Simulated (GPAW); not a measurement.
# Ti2B: what the settings do to the optical spectrum

How far do the settings move the optical read-outs of Ti2B?

Main program and level: GPAW 26.7.0; DFT, PBE, plane-wave PAW (GPAW data sets), scalar-relativistic, RPA, optical limit.

Most raw output is cut from this account.

## (1) The starting structure

It takes space group I4/mcm (No. 140, tetragonal). The conventional cell has a = 5.658 Å, b = 5.658 Å, c = 4.737 Å, α = 90.00°, β = 90.00°, γ = 90.00°. Nearest to Ti lie 4 B at 2.42 Å and 1 Ti at 2.63 Å. B has 2 B at 2.37 Å and 8 Ti at 2.42 Å nearest. Farther neighbours are not listed.

## (2) Ground state

The self-consistent density comes first; it also tells whether there is a gap, which decides the occupations and the need for a Drude term.

This step: DFT, PBE, plane-wave PAW (GPAW data sets), scalar-relativistic, ground state (GPAW 26.7.0).

Contents of gs.py:

```python
from ase import Atoms
from ase.dft.bandgap import bandgap
from gpaw import GPAW, PW, FermiDirac

atoms = Atoms(['Ti', 'Ti', 'Ti', 'Ti', 'B', 'B'],
              cell=[[-2.82906900, 2.82906900, 2.36826500],
                    [2.82906900, -2.82906900, 2.36826500],
                    [2.82906900, 2.82906900, -2.36826500]],
              scaled_positions=[[0.16440000, 0.33560000, 0.50000000],
                                [0.83560000, 0.66440000, 0.50000000],
                                [0.33560000, 0.83560000, 0.17120000],
                                [0.66440000, 0.16440000, 0.82880000],
                                [0.25000000, 0.25000000, 0.00000000],
                                [0.75000000, 0.75000000, 0.00000000]],
              pbc=[True, True, True])
atoms.calc = GPAW(mode=PW(450), xc='PBE', kpts={'size': (6, 6, 6), 'gamma': True},
                  occupations=FermiDirac(0.05), maxiter=150, txt='gs.txt')
print('energy (eV)', atoms.get_potential_energy())
print('Fermi level (eV)', atoms.calc.get_fermi_level())
print('valence electrons', atoms.calc.get_number_of_electrons())
print('gap (eV)', bandgap(atoms.calc, output=None)[0])
print('direct gap (eV)', bandgap(atoms.calc, direct=True, output=None)[0])
atoms.calc.write('gs.gpw')
```

Launch:

```
$ OMP_NUM_THREADS=1 python gs.py
```

Run time: 42 s. Hardware: 1 thread of Arm Neoverse V2, shared host; peak memory 0.21 GiB.

Numbers from this step:

* energy: -42.30 eV
* Fermi energy: 9.034 eV
* electrons: 54

There are states at the Fermi level within the smearing, so the occupations stay smeared and the carriers get a Drude term.

## (3) Bands for the response

At the fixed density, many empty bands are solved on the mesh of the response, since the spectrum sums over them.

This step: DFT, PBE, plane-wave PAW (GPAW data sets), scalar-relativistic, bands at fixed density (GPAW 26.7.0).

Contents of nscf.py:

```python
from ase.dft.bandgap import bandgap
from gpaw import GPAW, FermiDirac

calc = GPAW('gs.gpw').fixed_density(kpts={'size': (10, 10, 10), 'gamma': True}, nbands=67, convergence={'bands': 61},
                                    occupations=FermiDirac(0.05), txt='nscf.txt')
print('gap (eV)', bandgap(calc, output=None)[0])
print('direct gap (eV)', bandgap(calc, direct=True, output=None)[0])
calc.write('full.gpw', mode='all')
```

Launch:

```
$ OMP_NUM_THREADS=1 python nscf.py
```

It took 5.3 min on 1 thread; peak memory 0.5 GiB.

## (4) Dielectric function, RPA

Transitions between filled and empty bands, summed over the zone, give the optical response, so mesh, band count and broadening shape it.

The induced potential is part of this response.

This step: DFT, PBE, plane-wave PAW (GPAW data sets), scalar-relativistic, RPA, optical limit (GPAW 26.7.0).

Contents of df.py:

```python
from gpaw.response.df import DielectricFunction

df = DielectricFunction('full.gpw', frequencies={'type': 'nonlinear', 'domega0': 0.03, 'omega2': 8},
                        ecut=50,
                        eta=0.05,
                        nbands=61,
                        rate=0.03,
                        txt='df.txt')
for direction in ['x', 'z']:
    df.get_dielectric_function(xc='RPA', direction=direction, filename=f'df_{direction}.csv')
```

Launch:

```
$ OMP_NUM_THREADS=1 python df.py
```

The job ended after 89 s (1 thread; peak memory 0.39 GiB).

Numbers from this step:

| Item | Value |
| --- | --- |
| centre of weight of the strongest loss peak in the window | 20.12 eV |

The Im ε has structure finer than the step of the table below, so its rows give means over 1 eV, whole bins alone (the curve runs from 0.305 to 25.0 eV). Peaks (eV: height): E ∥ x 0.5: 72.5; E ∥ z 1.8: 18.5, 4.4: 13.0, 6.0: 11.5.

Sum at mesh points, not converged in k. Im ε against photon energy; means over each step:

| photon energy (eV) | E ∥ x | E ∥ z |
| --- | --- | --- |
| 1 | 29.9 | 24.1 |
| 2 | 16.2 | 13.6 |
| 3 | 12.3 | 11.2 |
| 4 | 11.2 | 11.4 |
| 5 | 10.5 | 9.76 |
| 6 | 7.56 | 8.31 |
| 7 | 4.42 | 6.97 |
| 8 | 3.95 | 3.57 |
| 9 | 2.17 | 1.91 |
| 10 | 3.00 | 2.93 |
| 11 | 2.81 | 2.35 |
| 12 | 2.47 | 2.09 |
| 13 | 1.65 | 1.56 |
| 14 | 1.46 | 1.32 |
| 15 | 1.20 | 1.04 |
| 16 | 0.914 | 0.644 |
| 17 | 0.598 | 0.513 |
| 18 | 0.418 | 0.456 |
| 19 | 0.330 | 0.272 |
| 20 | 0.281 | 0.267 |
| 21 | 0.197 | 0.193 |
| 22 | 0.194 | 0.133 |
| 23 | 0.268 | 0.0897 |
| 24 | 0.123 | 0.0631 |

## (5) Local-field cutoff, 130 eV

The size of the dielectric matrix is changed.

Contents of df.py:

```python
from gpaw.response.df import DielectricFunction

df = DielectricFunction('full.gpw', frequencies={'type': 'nonlinear', 'domega0': 0.03, 'omega2': 8},
                        ecut=130,
                        eta=0.05,
                        nbands=61,
                        rate=0.03,
                        txt='df.txt')
for direction in ['z']:
    df.get_dielectric_function(xc='RPA', direction=direction, filename=f'df_{direction}.csv')
```

Launch:

```
$ OMP_NUM_THREADS=1 python df.py
```

Run time: 2.1 min. Hardware: 1 thread; peak memory 2 GiB.

Read-outs, printed or worked out from the files:

| Quantity | Value |
| --- | --- |
| centre of weight of the main loss peak, E along z | 20.14 eV |

The Im ε has structure finer than the step of the table below, so its rows give means over 1 eV, whole bins alone (the curve runs from 0.305 to 25.0 eV). Peaks (eV: height): base run 1.8: 18.5, 4.4: 13.0, 6.0: 11.5; local-field cutoff, 130 eV 1.8: 18.0, 4.4: 11.9, 6.0: 11.1.

The runs together. The Im ε by photon energy; means over each step:

| photon energy (eV) | base run | local-field cutoff, 130 eV |
| --- | --- | --- |
| 1 | 24.1 | 24.0 |
| 2 | 13.6 | 13.2 |
| 3 | 11.2 | 10.7 |
| 4 | 11.4 | 10.5 |
| 5 | 9.76 | 9.22 |
| 6 | 8.31 | 8.02 |
| 7 | 6.97 | 6.88 |
| 8 | 3.57 | 3.59 |
| 9 | 1.91 | 1.88 |
| 10 | 2.93 | 2.86 |
| 11 | 2.35 | 2.33 |
| 12 | 2.09 | 2.07 |
| 13 | 1.56 | 1.55 |
| 14 | 1.32 | 1.31 |
| 15 | 1.04 | 1.05 |
| 16 | 0.644 | 0.645 |
| 17 | 0.513 | 0.505 |
| 18 | 0.456 | 0.474 |
| 19 | 0.272 | 0.274 |
| 20 | 0.267 | 0.268 |
| 21 | 0.193 | 0.192 |
| 22 | 0.133 | 0.130 |
| 23 | 0.0897 | 0.0875 |
| 24 | 0.0631 | 0.0601 |

## (6) Broadening, 0.02 eV

The broadening is typed; it stands in for lifetimes and for the finite mesh, and it sets peak heights.

Contents of df.py:

```python
from gpaw.response.df import DielectricFunction

df = DielectricFunction('full.gpw', frequencies={'type': 'nonlinear', 'domega0': 0.03, 'omega2': 8},
                        ecut=50,
                        eta=0.02,
                        nbands=61,
                        rate=0.03,
                        txt='df.txt')
for direction in ['x']:
    df.get_dielectric_function(xc='RPA', direction=direction, filename=f'df_{direction}.csv')
```

Launch:

```
$ OMP_NUM_THREADS=1 python df.py
```

Elapsed: 92 s, on 1 thread; peak memory 0.39 GiB.

The Im ε has structure finer than the step of the table below, so its rows give means over 0.5 eV, whole bins alone (the curve runs from 0.305 to 25.0 eV). Peaks (eV: height): base run 0.52: 72.5; broadening, 0.02 eV 0.52: 92.2.

The runs together. Table of Im ε by photon energy; means over each step:

| photon energy (eV) | base run | broadening, 0.02 eV |
| --- | --- | --- |
| 1.0 | 25.4 | 25.3 |
| 1.5 | 17.4 | 17.5 |
| 2.0 | 16.2 | 16.2 |
| 2.5 | 14.2 | 14.4 |
| 3.0 | 11.9 | 11.8 |
| 3.5 | 11.7 | 11.7 |
| 4.0 | 11.5 | 11.6 |
| 4.5 | 11.0 | 11.1 |
| 5.0 | 10.1 | 10.1 |
| 5.5 | 10.1 | 10.3 |
| 6.0 | 7.62 | 7.67 |
| 6.5 | 4.77 | 4.62 |
| 7.0 | 4.49 | 4.48 |
| 7.5 | 4.11 | 4.08 |
| 8.0 | 4.15 | 4.19 |
| 8.5 | 3.08 | 3.08 |
| 9.0 | 1.97 | 1.87 |
| 9.5 | 2.17 | 2.09 |
| 10.0 | 3.30 | 3.39 |
| 10.5 | 2.92 | 2.92 |
| 11.0 | 2.77 | 2.76 |
| 11.5 | 2.81 | 2.84 |
| 12.0 | 2.64 | 2.69 |
| 12.5 | 1.85 | 1.81 |
| 13.0 | 1.68 | 1.67 |
| 13.5 | 1.54 | 1.54 |
| 14.0 | 1.47 | 1.46 |
| 14.5 | 1.32 | 1.31 |
| 15.0 | 1.17 | 1.15 |
| 15.5 | 1.10 | 1.11 |
| 16.0 | 0.933 | 0.934 |
| 16.5 | 0.699 | 0.690 |
| 17.0 | 0.573 | 0.562 |
| 17.5 | 0.524 | 0.523 |
| 18.0 | 0.406 | 0.396 |
| 18.5 | 0.372 | 0.369 |
| 19.0 | 0.319 | 0.311 |
| 19.5 | 0.312 | 0.308 |
| 20.0 | 0.280 | 0.277 |
| 20.5 | 0.231 | 0.225 |
| 21.0 | 0.199 | 0.195 |
| 21.5 | 0.176 | 0.170 |
| 22.0 | 0.188 | 0.183 |
| 22.5 | 0.249 | 0.248 |
| 23.0 | 0.296 | 0.303 |
| 23.5 | 0.185 | 0.181 |
| 24.0 | 0.117 | 0.112 |
| 24.5 | 0.0978 | 0.0942 |

The centre of weight of the strongest loss peak stays at 20.1 eV, at about the same cost with the bands' step included (this step alone took 92 s, against 89 s). The two runs hold different numbers of directions, so their times don't compare closely.

## (7) What came out

```
centre of weight of the strongest loss peak in the window, first axis : 20.1 eV
```

In words: The centre of weight of the loss peak changes by under 1 % in “broadening, 0.02 eV”. The carriers' damping of 0.03 eV is typed, not computed; it shapes the response at the lowest energies. In this version of GPAW the matrix elements of the optical limit are incomplete, which can lower ε − 1 by up to a tenth where first-row anions or d states rule, and shift it by more in d metals. GPAW's carrier term has the form −ωp²/(ω + i·rate)², which damps like twice the rate and fails at low energy, so the curves leave the lowest energies out. In the base run the sum runs over mesh points 0.17 Å⁻¹ apart with no interpolation, so peaks are partly noise of the mesh, and the Drude plasma energy, a sum over the Fermi surface, isn't converged.

[Machine, clock and banner lines and Python warnings are left out of the logs.]

[Logs are printed without paths, hosts, clocks, repeated set-up lines and the standing remarks that a program may print on its own settings, such as how far it seeks lower states.]

[Hosts, paths, dates, database ids (printed as entryN), source tags and the programs' standing remarks are cut or masked in the printed files.]
